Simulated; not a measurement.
# Calculated records

Te2Pt (P-3m1): electron–phonon coupling and resistivity. It takes space group P-3m1 (No. 164, trigonal). Conventional cell: a = 4.092 Å, b = 4.092 Å, c = 5.354 Å, α = 90.00°, β = 90.00°, γ = 120.00°. Te has 3 Pt at 2.73 Å nearest. Nearest to Pt lie 6 Te at 2.73 Å. Farther neighbours and most contacts between anions are not listed. The calculation used DFT PBE, scalar-relativistic, plane waves, PAW; PAW set soft_1, with cutoff 420 eV, 9×9×6 k-mesh, Methfessel-Paxton occupations, smearing width 0.2 eV, 12×12×8 scattering mesh, 3×3×2 q-mesh, PAW set soft 1 in one of its runs. The run is PBE, q 3×3×2, k 9×9×6, scattering 12×12×8, the coupling constant λ is 0.342 and the log mean phonon energy ħω_log is 11.0 meV. The states at the Fermi level are 0.630 states/eV/spin/cell and the resistivity at 300 K is 22.1, 22.1, 24.1 μΩ cm (xx, yy, zz). The Drude plasma energy is 4.3, 4.3, 4.09 eV (xx, yy, zz). The resistivity times mean free path is 18.9, 18.9, 20.4 × 10⁻¹⁶ Ω m² (xx, yy, zz), the Hall coefficient at 300 K is -62, -62, -60 (field along x, y, z) × 10⁻¹¹ m³/C and the change between its two finest scattering meshes is λ 25 %, resistivity at 300 K 45 %. The time of that run is 14 min. It took 9 runs, 32 min in all on 4 threads of Arm Neoverse V2, shared host (the runs of this entry). On the last rung that gave a resistivity at the base settings (q 3×3×2, k 9×9×6, scattering 12×12×8), Te2Pt (P-3m1) has λ = 0.34 and a phonon-limited resistivity of 22.7 μΩ cm at 300 K. The program's warnings: phonon interpolation lacks quadrupole term. The resistivity is not converged: the component that moves most changes by 45 % between the two finest meshes at 300 K. No spin–orbit coupling, which matters for Pt. In the run quoted no mode is imaginary at the wavevectors of the 3×3×2 mesh; wavevectors off that mesh are interpolated. Only scattering by harmonic phonons counts; impurities, grain boundaries and thermal expansion are left out.

```xyz
3
Lattice="4.0915 0.0000 0.0000 -2.0458 3.5434 0.0000 0.0000 0.0000 5.3537" Properties=species:S:1:pos:R:3 pbc="T T T"
Te    0.0000    2.3622    1.3611
Te    2.0458    1.1811    3.9926
Pt    0.0000    0.0000    0.0000
```

[Logs are printed without paths, hosts, clocks, repeated set-up lines and the standing remarks that a program may print on its own settings, such as how far it seeks lower states.]

[Hosts, paths, dates, database ids (printed as entryN), source tags and the programs' standing remarks are cut or masked in the printed files.]
